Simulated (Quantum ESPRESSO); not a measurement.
# Calculated records

```xyz
2
Lattice="-2.190 0.000 2.190 0.000 2.190 2.190 -2.190 2.190 0.000" Properties=species:S:1:pos:R:3 pbc="T T T" subject="SiC (Moissanite 3C): modes at Γ and the response to a field" method="DFT PBE, scalar-relativistic, plane waves, PseudoDojo norm-conserving pseudopotentials" program="Quantum ESPRESSO 7.5" settings_of_one_run="cutoff 90 Ry, 12×12×12 k-mesh, fixed occupations, response threshold 1.00e-18, field response on, q point (0, 0, 0)" notes="These are harmonic frequencies at zero temperature: anharmonic shifts and linewidths and thermal expansion are left out." space_group_after_relaxation="F-43m" volume_per_atom="10.5 Å³" gap_on_the_k_mesh="1.38 eV" highest_optical_zone_centre_mode_no_lo_to_term="777.0 cm⁻¹" highest_mode_moved_by_the_lo_to_term="945 cm⁻¹" mean_high_frequency_dielectric_constant="6.96" largest_born_charge_in_size_third_of_the_trace="2.69 e" mean_static_dielectric_constant="10.3" imaginary_optical_modes_at_the_zone_centre_no_q_mesh_in_this_session="none"
Si    0.000    0.000    0.000
C    -1.095    1.095    1.095
```

Measured cost of this study's runs, whether or not they are used above (PBE, SiC, 2 atoms), on shared hosts:

| program | run | k-mesh | cutoff | hardware | runs | wall time |
| --- | --- | --- | --- | --- | --- | --- |
| Quantum ESPRESSO's pw.x | SCF | 8×8×8 | 90 Ry | 4 MPI ranks of Intel Xeon 6975P-C (Granite Rapids) | 1 | 2.9 s |
| Quantum ESPRESSO's pw.x | cell relaxation | 10×10×10 | 108 Ry | 4 MPI ranks of Intel Xeon 6975P-C (Granite Rapids) | 1 | 18 s |
| Quantum ESPRESSO's pw.x | SCF | 12×12×12 | 90 Ry | 4 MPI ranks of Intel Xeon 6975P-C (Granite Rapids) | 6 | 5.1 to 12 s each |
| Quantum ESPRESSO's ph.x | phonons by linear response | 12×12×12 | 90 Ry | 4 MPI ranks of Intel Xeon 6975P-C (Granite Rapids) | 5 | 35 to 49 s each |
| Quantum ESPRESSO's dynmat.x | zone-centre modes, IR and Raman | 12×12×12 | 90 Ry | 1 thread of Intel Xeon 6975P-C (Granite Rapids) | 2 | 0.63 s each |

Each time is that of one step. Some steps read the files of earlier runs, which need not all be listed here.

[Host names and launcher messages were left out of these logs when they were recorded.]

[Logs are printed without paths, hosts, clocks, repeated set-up lines and the standing remarks that a program may print on its own settings, such as how far it seeks lower states.]

[Hosts, paths, dates, database ids (printed as entryN), source tags and the programs' standing remarks are cut or masked in the printed files.]
